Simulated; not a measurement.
# Ga2AsP: band edges against volume, part 2 of 4

How does the volume move the gap of Ga2AsP? The cell was relaxed beforehand at this level; its volume lies 0.5 % under that of the starting entry.

DFT PBEsol, scalar-relativistic, plane waves, PAW.

So far, gap on the ground-state mesh (eV): step 2 (tighter thresholds) 0.955.

### Step 5. Curvature at the band edges, V/V0 1.06

Central differences along 13 directions give the curvature at each extremum. Two step lengths are used, which the caption names.

The input, input.yaml:

```yaml
crystal:
  lattice:
    - [1.9996325482, 1.1544882204, 6.5335682205]
    - [-1.9996325482, 1.1544882204, 6.5335682205]
    - [0.0, -2.3089769496, 6.5335681306]
  atoms:
    - { symbol: Ga, position: [0.0024341015, 0.0024341015, 0.0024341015] }
    - { symbol: Ga, position: [0.4974947543, 0.4974947543, 0.4974947543] }
    - { symbol: P, position: [0.3750542851, 0.3750542851, 0.3750542851] }
    - { symbol: As, position: [0.875016859, 0.875016859, 0.875016859] }
kpoints:
  mp_grid: { grid: [9, 9, 9] }
hamiltonian:
  xc: pbesol
scf:
  occupations: { method: gaussian, width: 0.01 }
  n_extra_bands: 10
output:
  eigenvalues: true
  eigenstates:
    kpoints:
      - [0.0, 0.0, 0.0]
      - [0.002546011, -0.002546011, 0.0]
      - [0.00146994, 0.00146994, -0.002939881]
      - [0.008318797, 0.008318797, 0.008318797]
      - [0.002839706, -0.000760897, -0.00207881]
      - [0.000760897, -0.002839706, 0.00207881]
      - [0.00768258, 0.004081976, 0.005882278]
      - [-0.004081976, -0.00768258, -0.005882278]
      [... 151 more points cut here ...]
checkpoint:
  read: start.run
  write: ck
  compress: false
  write_wavefunctions: false
  write_every: 100000
```

On the command line:

```console
$ dft run input.yaml --threads 4 --pin off --max-ram 8192MiB --backend cpu --events-out ev --progress --plain --runs-dir out
```

Numbers of over 12 decimals in the logs are rounded to 6 here.

The program printed:

```text
[...]
Crystal: 4 atoms, lattice volume = 90.499 Å³
Basis set: ecut = 420 eV, 1779 PW (Γ), FFT grids on a1−a3, a2−a3, a3
Bands: 33, of which v1, the nominal top of the filled ones, is band 23 counted from 1 (22 counted from 0)
Symmetry: 6 space group operations
[...]
k-points: 85 of 729 (time reversal used)
[...]
SCF iter   3: F=-13040.811250 eV  HF=-13040.811250 eV  |F-HF|=3.97e-10  |Δ(HF+E_count)|=  8.48e-10  Δρ=7.33e-7  dr2=2.04e-10  ethr=2.03e-12  ⟨swp⟩=1.0  Hψ=6800  notcnv=0
SCF 1 converged in 3 iterations: F = -13040.811250 eV  dr2 = 2.04e-10
[...]
SCF converged after 3 iterations
Free energy (F): -13040.811250 eV
[...]
Internal energy: -13040.811250 eV  (E = F + TS)
E sigma→0 (E₀):  -13040.811250 eV
Fermi energy:    7.203571 eV
[...]
--- Band table (eV; the first three rows and the last of 85) ---
  k-point 0: bands = [... 19 lower, 5.7147, 6.8272, 6.9301, 6.9301, 7.4769, 7.9456, 10.5574, 10.5574, ... 6 higher]
  k-point 1: bands = [... 19 lower, 5.5099, 5.5567, 6.5902, 6.6232, 8.5294, 8.8673, 10.3735, 10.9913, ... 6 higher]
  k-point 2: bands = [... 19 lower, 3.8867, 5.2194, 5.9564, 6.0256, 9.1447, 9.4797, 10.2641, 11.6879, ... 6 higher]
  k-point 84: bands = [... 19 lower, 5.0873, 5.6533, 5.8020, 6.4312, 8.9016, 9.4559, 10.5713, 11.3481, ... 6 higher]
```

Run time: 11 s. Hardware: 4 threads of Arm Neoverse V2, shared host; peak memory 0.53 GiB; 45 s of CPU time.

This step gave:

| Item | Value |
| --- | --- |
| gap | 0.5468 eV |
| least direct gap at the extrema | 0.5468 eV |

Principal masses from central differences at 0.008 and 0.03 1/Å; none where several bands meet, where no mass tensor could be fitted or where the gap at the point is too small for a parabola. Band extrema:

| band | point | k1 | k2 | k3 | valleys in the zone | degeneracy | E - E_VBM (eV) | direct gap there (eV) | m1 (m_e) | m2 (m_e) | m3 (m_e) | DOS mass of one valley (m_e) | conductivity mass (m_e) | non-parabolicity (1/eV) |
| --- | --- | --- | --- | --- | --- | --- | --- | --- | --- | --- | --- | --- | --- | --- |
| conduction | Γ | 0 | 0 | 0 | 1 | 1 | 0.5468 | 0.5468 | 0.0402 | 0.0402 | 0.0445 | 0.0416 | 0.0416 | 1.9 |
| conduction | F | 0 | -0.5 | -0.5 | 3 | 1 | 0.9727 | 2.077 | 0.113 | 0.115 | 1.37 | 0.261 | 0.164 | 0.52 |
| valence | Γ | 0 | 0 | 0 | 1 | 2 | 0 | 0.5468 | - | - | - | - | - | - |

Cartesian directions of the cell; blank where a level close by bends the branch within the step. Directional masses, by row:

| band | point | branch from the edge | offset from the edge (eV) | m along 100 (m_e) | m along 010 (m_e) | m along 001 (m_e) | m along 110 (m_e) | m along 101 (m_e) | m along 011 (m_e) | m along 111 (m_e) |
| --- | --- | --- | --- | --- | --- | --- | --- | --- | --- | --- |
| conduction | Γ | 1 | 0 | 0.0402 | 0.0402 | 0.0446 | 0.0402 | 0.0422 | 0.0423 | 0.0415 |
| conduction | F | 1 | 0 | 0.304 | 0.145 | 0.123 | 0.511 | 0.129 | 0.115 | 0.162 |
| valence | Γ | 1 | 0 | 0.523 | 0.523 | 0.955 | 0.523 | 0.711 | 1.96 | 0.445 |
| valence | Γ | 2 | 0 | 0.0346 | 0.0346 | 0.955 | 0.0346 | 0.0678 | 0.0641 | 0.0533 |
| valence | Γ | 3 | 0.1029 | - | - | 0.0375 | - | - | - | - |

Band alignment, in eV, zero at the valence-band maximum:

|  | energy (eV) |
| --- | --- |
| conduction Γ | 0.55 |
| conduction F | 0.97 |
| valence Γ | 0.00 |
| valence Γ | 0.00 |
| valence Γ | -0.10 |

At V/V0 = 1.06 the gap is 0.55 eV, from Γ to Γ.

### Step 6. Another volume, V/V0 1.03

The next volume of the series.

The cell differs from the one that the last finished run ended in (a 6.930 → 6.864 Å, b 6.930 → 6.864 Å, c 6.930 → 6.864 Å).

The input, input.yaml:

```yaml
crystal:
  lattice:
    - [1.9804820663, 1.143431686, 6.4720275267]
    - [-1.9804820663, 1.143431686, 6.4720275267]
    - [0.0, -2.2868638763, 6.4720274376]
  atoms:
    - { symbol: Ga, position: [0.0024957384, 0.0024957384, 0.0024957384] }
    - { symbol: Ga, position: [0.4974230348, 0.4974230348, 0.4974230348] }
    - { symbol: P, position: [0.3748854151, 0.3748854151, 0.3748854151] }
    - { symbol: As, position: [0.8751958116, 0.8751958116, 0.8751958116] }
kpoints:
  mp_grid: { grid: [9, 9, 9] }
hamiltonian:
  xc: pbesol
scf:
  occupations: { method: gaussian, width: 0.02 }
output:
  forces: true
  stress: true
  eigenvalues: true
relax:
  adjacent_minimum: "off"
  f_tol: 0.001
  max_steps: 60
  cell: { stress_tol: 0.02, fix: [volume] }
```

The program printed:

```text
[...]
Crystal: 4 atoms, lattice volume = 87.937 Å³
Basis set: ecut = 420 eV, 1731 PW (Γ), FFT grids on a1−a3, a2−a3, a3, exchange–correlation on 54×54×96 points (8 copies of the dense FFT grid, shifted against one another)
Bands: 28, of which v1, the nominal top of the filled ones, is band 23 counted from 1 (22 counted from 0)
Symmetry: 6 space group operations
[...]
--- Relaxed structure (4 steps of the walk, 4 accepted, 1 SCFs on fresh bases) ---
[...]
cell:  # Å, volume = 87.9372 Å³
    - [1.980545, 1.143468, 6.471619]
    - [-1.980545, 1.143468, 6.471619]
    - [0, -2.286936, 6.471619]
  atoms:
    - { symbol: Ga, position: [0.00246151, 0.00246151, 0.00246151] }
    - { symbol: Ga, position: [0.497463, 0.497463, 0.497463] }
    - { symbol: P, position: [0.374970, 0.374970, 0.374970] }
    - { symbol: As, position: [0.875105, 0.875105, 0.875105] }
[key lines of the parts left out:]
SCF converged after 6 iterations
Free energy (F): -13040.859763 eV
Fermi energy:    7.670975 eV
P = ⅓ Tr σ = -2.1151 GPa (-21.151 kbar)
```

Run time: 22 s. Hardware: 4 threads; peak memory 0.52 GiB.

Little changed from the start: no atom moved by 0.005 Å and no cell edge by 0.1 %.

### Step 7. Bands over the whole zone, band mesh 12×12×12, V/V0 1.03

The input, input.yaml:

```yaml
crystal:
  lattice:
    - [1.9805445374, 1.1434677537, 6.4716192466]
    - [-1.9805445374, 1.1434677537, 6.4716192466]
    - [0.0, -2.2869360117, 6.4716191575]
  atoms:
    - { symbol: Ga, position: [0.0024615125, 0.0024615125, 0.0024615125] }
    - { symbol: Ga, position: [0.4974633631, 0.4974633631, 0.4974633631] }
    - { symbol: P, position: [0.3749704804, 0.3749704804, 0.3749704804] }
    - { symbol: As, position: [0.8751046439, 0.8751046439, 0.8751046439] }
kpoints:
  mp_grid: { grid: [9, 9, 9] }
  band_path:
    path:
      - [[0.0, 0.0, 0.0], [-0.5, -0.5, -0.5], [-0.5, -0.18747948, -0.81252052]]
      - [[-0.18747948, 0.18747948, -0.5], [0.0, 0.0, -0.5], [0.0, 0.0, 0.0], [0.0, 0.34373974, -0.34373974]]
      - [[-0.34373974, 0.0, -0.65626026], [-0.5, 0.0, -0.5], [0.0, 0.0, 0.0]]
    npoints: 8
hamiltonian:
  xc: pbesol
scf:
  occupations: { method: gaussian, width: 0.01 }
  n_extra_bands: 10
output:
  eigenvalues: true
  boltztrap: { nscf_kmesh: [12, 12, 12] }
checkpoint:
  read: start.run
  write: ck
  compress: false
  write_wavefunctions: false
  write_every: 100000
```

The program printed:

```text
[...]
Crystal: 4 atoms, lattice volume = 87.937 Å³
Basis set: ecut = 420 eV, 1731 PW (Γ), FFT grids on a1−a3, a2−a3, a3
Bands: 33, of which v1, the nominal top of the filled ones, is band 23 counted from 1 (22 counted from 0)
Symmetry: 6 space group operations
[...]
k-points: 85 of 729 (time reversal used)
[...]
--- Band table (eV; the first three rows and the last of 85) ---
  k-point 0: bands = [... 19 lower, 6.0319, 7.1873, 7.2949, 7.2949, 8.0467, 8.3953, 10.9164, 10.9164, ... 6 higher]
  k-point 1: bands = [... 19 lower, 5.8668, 5.9023, 6.9416, 6.9728, 9.0287, 9.3342, 10.7377, 11.3679, ... 6 higher]
  k-point 2: bands = [... 19 lower, 4.2247, 5.5155, 6.2862, 6.3506, 9.5617, 9.9292, 10.6613, 12.1071, ... 6 higher]
  k-point 84: bands = [... 19 lower, 5.3804, 5.9644, 6.1310, 6.7755, 9.3550, 9.9328, 10.9668, 11.7274, ... 6 higher]
[key lines of the parts left out:]
SCF converged after 3 iterations
Free energy (F): -13040.859760 eV
Fermi energy:    7.670834 eV
```

The job ended after 13 s (4 threads; peak memory 0.56 GiB; 52 s of CPU time).

### Step 8. Effective masses, V/V0 1.03

input.yaml, the sections that differ from step 7:

```yaml
kpoints:
  mp_grid: { grid: [9, 9, 9] }
output:
  eigenvalues: true
  eigenstates:
    kpoints:
      - [0.0, 0.0, 0.0]
      - [0.002521708, -0.002521708, 0.0]
      - [0.001455908, 0.001455908, -0.002911817]
      - [0.008239922, 0.008239922, 0.008239921]
      - [0.002812599, -0.000753634, -0.002058966]
      - [0.000753634, -0.002812599, 0.002058966]
      - [0.007609621, 0.004043388, 0.005826504]
      - [-0.004043388, -0.007609621, -0.005826504]
      [... 151 more points cut here ...]
# crystal, hamiltonian, scf, checkpoint: as in step 7
```

The program printed:

```text
[...]
Crystal: 4 atoms, lattice volume = 87.937 Å³
Basis set: ecut = 420 eV, 1731 PW (Γ), FFT grids on a1−a3, a2−a3, a3
Bands: 33, of which v1, the nominal top of the filled ones, is band 23 counted from 1 (22 counted from 0)
Symmetry: 6 space group operations
[...]
k-points: 85 of 729 (time reversal used)
[...]
--- Band table (eV; the first three rows and the last of 85) ---
  k-point 0: bands = [... 19 lower, 6.0319, 7.1873, 7.2949, 7.2949, 8.0467, 8.3953, 10.9164, 10.9164, ... 6 higher]
  k-point 1: bands = [... 19 lower, 5.8668, 5.9023, 6.9416, 6.9728, 9.0287, 9.3342, 10.7377, 11.3679, ... 6 higher]
  k-point 2: bands = [... 19 lower, 4.2247, 5.5155, 6.2862, 6.3506, 9.5617, 9.9292, 10.6613, 12.1071, ... 6 higher]
  k-point 84: bands = [... 19 lower, 5.3804, 5.9644, 6.1310, 6.7755, 9.3550, 9.9328, 10.9668, 11.7274, ... 6 higher]
[key lines of the parts left out:]
SCF converged after 3 iterations
Free energy (F): -13040.859760 eV
Fermi energy:    7.670834 eV
```

Elapsed: 11 s, on 4 threads; peak memory 0.52 GiB; 44 s of CPU time.

At V/V0 = 1.03 the gap is 0.75 eV, from Γ to Γ, against 0.55 eV (Γ to Γ) at 1.06.

### Step 9. Another volume, V/V0 0.97

The next volume of the series.

The cell differs from the one that the last finished run ended in (a 6.864 → 6.728 Å, b 6.864 → 6.728 Å, c 6.864 → 6.728 Å).

The input, input.yaml:

```yaml
crystal:
  lattice:
    - [1.9412542401, 1.1207834933, 6.3438347116]
    - [-1.9412542401, 1.1207834933, 6.3438347116]
    - [0.0, -2.2415674809, 6.3438346243]
  atoms:
    - { symbol: Ga, position: [0.0024957384, 0.0024957384, 0.0024957384] }
    - { symbol: Ga, position: [0.4974230348, 0.4974230348, 0.4974230348] }
    - { symbol: P, position: [0.3748854151, 0.3748854151, 0.3748854151] }
    - { symbol: As, position: [0.8751958116, 0.8751958116, 0.8751958116] }
kpoints:
  mp_grid: { grid: [9, 9, 9] }
hamiltonian:
  xc: pbesol
scf:
  occupations: { method: gaussian, width: 0.02 }
output:
  forces: true
  stress: true
  eigenvalues: true
relax:
  adjacent_minimum: "off"
  f_tol: 0.001
  max_steps: 60
  cell: { stress_tol: 0.02, fix: [volume] }
```

The program printed:

```text
[...]
Crystal: 4 atoms, lattice volume = 82.815 Å³
Basis set: ecut = 420 eV, 1665 PW (Γ), FFT grids on a1−a3, a2−a3, a3, exchange–correlation on 54×54×90 points (8 copies of the dense FFT grid, shifted against one another)
Bands: 28, of which v1, the nominal top of the filled ones, is band 23 counted from 1 (22 counted from 0)
Symmetry: 6 space group operations
[...]
--- Relaxed structure (3 steps of the walk, 3 accepted, 1 SCFs on fresh bases) ---
[...]
cell:  # Å, volume = 82.8147 Å³
    - [1.941222, 1.120765, 6.344043]
    - [-1.941222, 1.120765, 6.344043]
    - [0, -2.241531, 6.344042]
  atoms:
    - { symbol: Ga, position: [0.0025402, 0.0025402, 0.0025402] }
    - { symbol: Ga, position: [0.497376, 0.497376, 0.497376] }
    - { symbol: P, position: [0.374796, 0.374796, 0.374796] }
    - { symbol: As, position: [0.875288, 0.875288, 0.875288] }
[key lines of the parts left out:]
SCF converged after 6 iterations
Free energy (F): -13040.857695 eV
Fermi energy:    8.662958 eV
P = ⅓ Tr σ = 2.5018 GPa (25.018 kbar)
```

The job ended after 17 s (4 threads; peak memory 0.5 GiB).

Little changed from the start: no atom moved by 0.005 Å and no cell edge by 0.1 %.

### Step 10. Bands over the whole zone, band mesh 12×12×12, V/V0 0.97

The input, input.yaml:

```yaml
crystal:
  lattice:
    - [1.9412224404, 1.1207651338, 6.3440425534]
    - [-1.9412224404, 1.1207651338, 6.3440425534]
    - [0.0, -2.2415307618, 6.3440424661]
  atoms:
    - { symbol: Ga, position: [0.0025401983, 0.0025401983, 0.0025401983] }
    - { symbol: Ga, position: [0.4973762035, 0.4973762035, 0.4973762035] }
    - { symbol: P, position: [0.3747955378, 0.3747955378, 0.3747955378] }
    - { symbol: As, position: [0.8752880603, 0.8752880603, 0.8752880603] }
kpoints:
  mp_grid: { grid: [9, 9, 9] }
  band_path:
    path:
      - [[0.0, 0.0, 0.0], [-0.5, -0.5, -0.5], [-0.5, -0.1874735, -0.8125265]]
      - [[-0.1874735, 0.1874735, -0.5], [0.0, 0.0, -0.5], [0.0, 0.0, 0.0], [0.0, 0.34373675, -0.34373675]]
      - [[-0.34373675, 0.0, -0.65626325], [-0.5, 0.0, -0.5], [0.0, 0.0, 0.0]]
    npoints: 8
hamiltonian:
  xc: pbesol
scf:
  occupations: { method: gaussian, width: 0.01 }
  n_extra_bands: 10
output:
  eigenvalues: true
  boltztrap: { nscf_kmesh: [12, 12, 12] }
checkpoint:
  read: start.run
  write: ck
  compress: false
  write_wavefunctions: false
  write_every: 100000
```

The program printed:

```text
[...]
Crystal: 4 atoms, lattice volume = 82.815 Å³
Basis set: ecut = 420 eV, 1665 PW (Γ), FFT grids on a1−a3, a2−a3, a3
Bands: 33, of which v1, the nominal top of the filled ones, is band 23 counted from 1 (22 counted from 0)
Symmetry: 6 space group operations
[...]
k-points: 85 of 729 (time reversal used)
[...]
--- Band table (eV; the first three rows and the last of 85) ---
  k-point 0: bands = [... 19 lower, 6.7273, 7.9771, 8.0952, 8.0952, 9.2304, 9.4335, 11.6950, 11.6950, ... 6 higher]
  k-point 1: bands = [... 19 lower, 6.5462, 6.7456, 7.7128, 7.7387, 10.0846, 10.3906, 11.5325, 12.1856, ... 6 higher]
  k-point 2: bands = [... 19 lower, 4.9698, 6.1640, 7.0107, 7.0624, 10.4260, 10.9003, 11.5583, 13.0271, ... 6 higher]
  k-point 84: bands = [... 19 lower, 6.0236, 6.6456, 6.8540, 7.5304, 10.3311, 10.9601, 11.8388, 12.5495, ... 6 higher]
[key lines of the parts left out:]
SCF converged after 3 iterations
Free energy (F): -13040.857692 eV
Fermi energy:    8.662863 eV
```

The job ended after 13 s (4 threads; peak memory 0.55 GiB).

### Step 11. Effective masses, V/V0 0.97

input.yaml, the sections that differ from step 10:

```yaml
kpoints:
  mp_grid: { grid: [9, 9, 9] }
output:
  eigenvalues: true
  eigenstates:
    kpoints:
      - [0.0, 0.0, 0.0]
      - [0.002471641, -0.002471641, 0.0]
      - [0.001427002, 0.001427002, -0.002854006]
      - [0.008077486, 0.008077486, 0.008077486]
      - [0.002756757, -0.000738671, -0.002018087]
      - [0.000738671, -0.002756757, 0.002018087]
      - [0.007459359, 0.003963931, 0.005711645]
      - [-0.003963931, -0.007459359, -0.005711645]
      [... 204 more points cut here ...]
# crystal, hamiltonian, scf, checkpoint: as in step 10
```

The program printed:

```text
[...]
Crystal: 4 atoms, lattice volume = 82.815 Å³
Basis set: ecut = 420 eV, 1665 PW (Γ), FFT grids on a1−a3, a2−a3, a3
Bands: 33, of which v1, the nominal top of the filled ones, is band 23 counted from 1 (22 counted from 0)
Symmetry: 6 space group operations
[...]
k-points: 85 of 729 (time reversal used)
[...]
--- Band table (eV; the first three rows and the last of 85) ---
  k-point 0: bands = [... 19 lower, 6.7273, 7.9771, 8.0952, 8.0952, 9.2304, 9.4335, 11.6950, 11.6950, ... 6 higher]
  k-point 1: bands = [... 19 lower, 6.5462, 6.7456, 7.7128, 7.7387, 10.0846, 10.3906, 11.5325, 12.1856, ... 6 higher]
  k-point 2: bands = [... 19 lower, 4.9698, 6.1640, 7.0107, 7.0624, 10.4260, 10.9003, 11.5583, 13.0271, ... 6 higher]
  k-point 84: bands = [... 19 lower, 6.0236, 6.6456, 6.8540, 7.5304, 10.3311, 10.9601, 11.8388, 12.5495, ... 6 higher]
[key lines of the parts left out:]
SCF converged after 3 iterations
Free energy (F): -13040.857692 eV
Fermi energy:    8.662863 eV
```

Elapsed: 13 s, on 4 threads; peak memory 0.56 GiB; 52 s of CPU time.

At V/V0 = 0.97 the gap is 1.14 eV, from Γ to Γ, against 0.75 eV (Γ to Γ) at 1.03.

### Step 12. Another volume, V/V0 0.94

The next volume of the series.

The cell differs from the one that the last finished run ended in (a 6.728 → 6.658 Å, b 6.728 → 6.658 Å, c 6.728 → 6.658 Å).

The input, input.yaml:

```yaml
crystal:
  lattice:
    - [1.9210313711, 1.1091078162, 6.2777482941]
    - [-1.9210313711, 1.1091078162, 6.2777482941]
    - [0.0, -2.2182161215, 6.2777482077]
  atoms:
    - { symbol: Ga, position: [0.0024957384, 0.0024957384, 0.0024957384] }
    - { symbol: Ga, position: [0.4974230348, 0.4974230348, 0.4974230348] }
    - { symbol: P, position: [0.3748854151, 0.3748854151, 0.3748854151] }
    - { symbol: As, position: [0.8751958116, 0.8751958116, 0.8751958116] }
kpoints:
  mp_grid: { grid: [9, 9, 9] }
hamiltonian:
  xc: pbesol
scf:
  occupations: { method: gaussian, width: 0.02 }
output:
  forces: true
  stress: true
  eigenvalues: true
relax:
  adjacent_minimum: "off"
  f_tol: 0.001
  max_steps: 60
  cell: { stress_tol: 0.02, fix: [volume] }
```

The program printed:

```text
[...]
Crystal: 4 atoms, lattice volume = 80.253 Å³
Basis set: ecut = 420 eV, 1527 PW (Γ), FFT grids on a1−a3, a2−a3, a3, exchange–correlation on 54×54×90 points (8 copies of the dense FFT grid, shifted against one another)
Bands: 28, of which v1, the nominal top of the filled ones, is band 23 counted from 1 (22 counted from 0)
Symmetry: 6 space group operations
[...]
--- Relaxed structure (4 steps of the walk, 4 accepted, 1 SCFs on fresh bases) ---
[...]
cell:  # Å, volume = 80.2534 Å³
    - [1.920968, 1.109071, 6.278162]
    - [-1.920968, 1.109071, 6.278162]
    - [0, -2.218143, 6.278162]
  atoms:
    - { symbol: Ga, position: [0.00259542, 0.00259542, 0.00259542] }
    - { symbol: Ga, position: [0.497326, 0.497326, 0.497326] }
    - { symbol: P, position: [0.374697, 0.374697, 0.374697] }
    - { symbol: As, position: [0.875381, 0.875381, 0.875381] }
[key lines of the parts left out:]
SCF converged after 6 iterations
Free energy (F): -13040.794746 eV
Fermi energy:    9.108880 eV
P = ⅓ Tr σ = 5.4554 GPa (54.554 kbar)
```

The job ended after 20 s (4 threads; peak memory 0.5 GiB; 78 s of CPU time).

Little changed from the start: no atom moved by 0.005 Å and no cell edge by 0.1 %.

(Part 2 of 4 ends here.)

[Launcher and loader lines and one remark on files are left out of these logs.]

[Logs are printed without paths, hosts, clocks, repeated set-up lines and the standing remarks that a program may print on its own settings, such as how far it seeks lower states.]

[Hosts, paths, dates, database ids (printed as entryN), source tags and the programs' standing remarks are cut or masked in the printed files.]
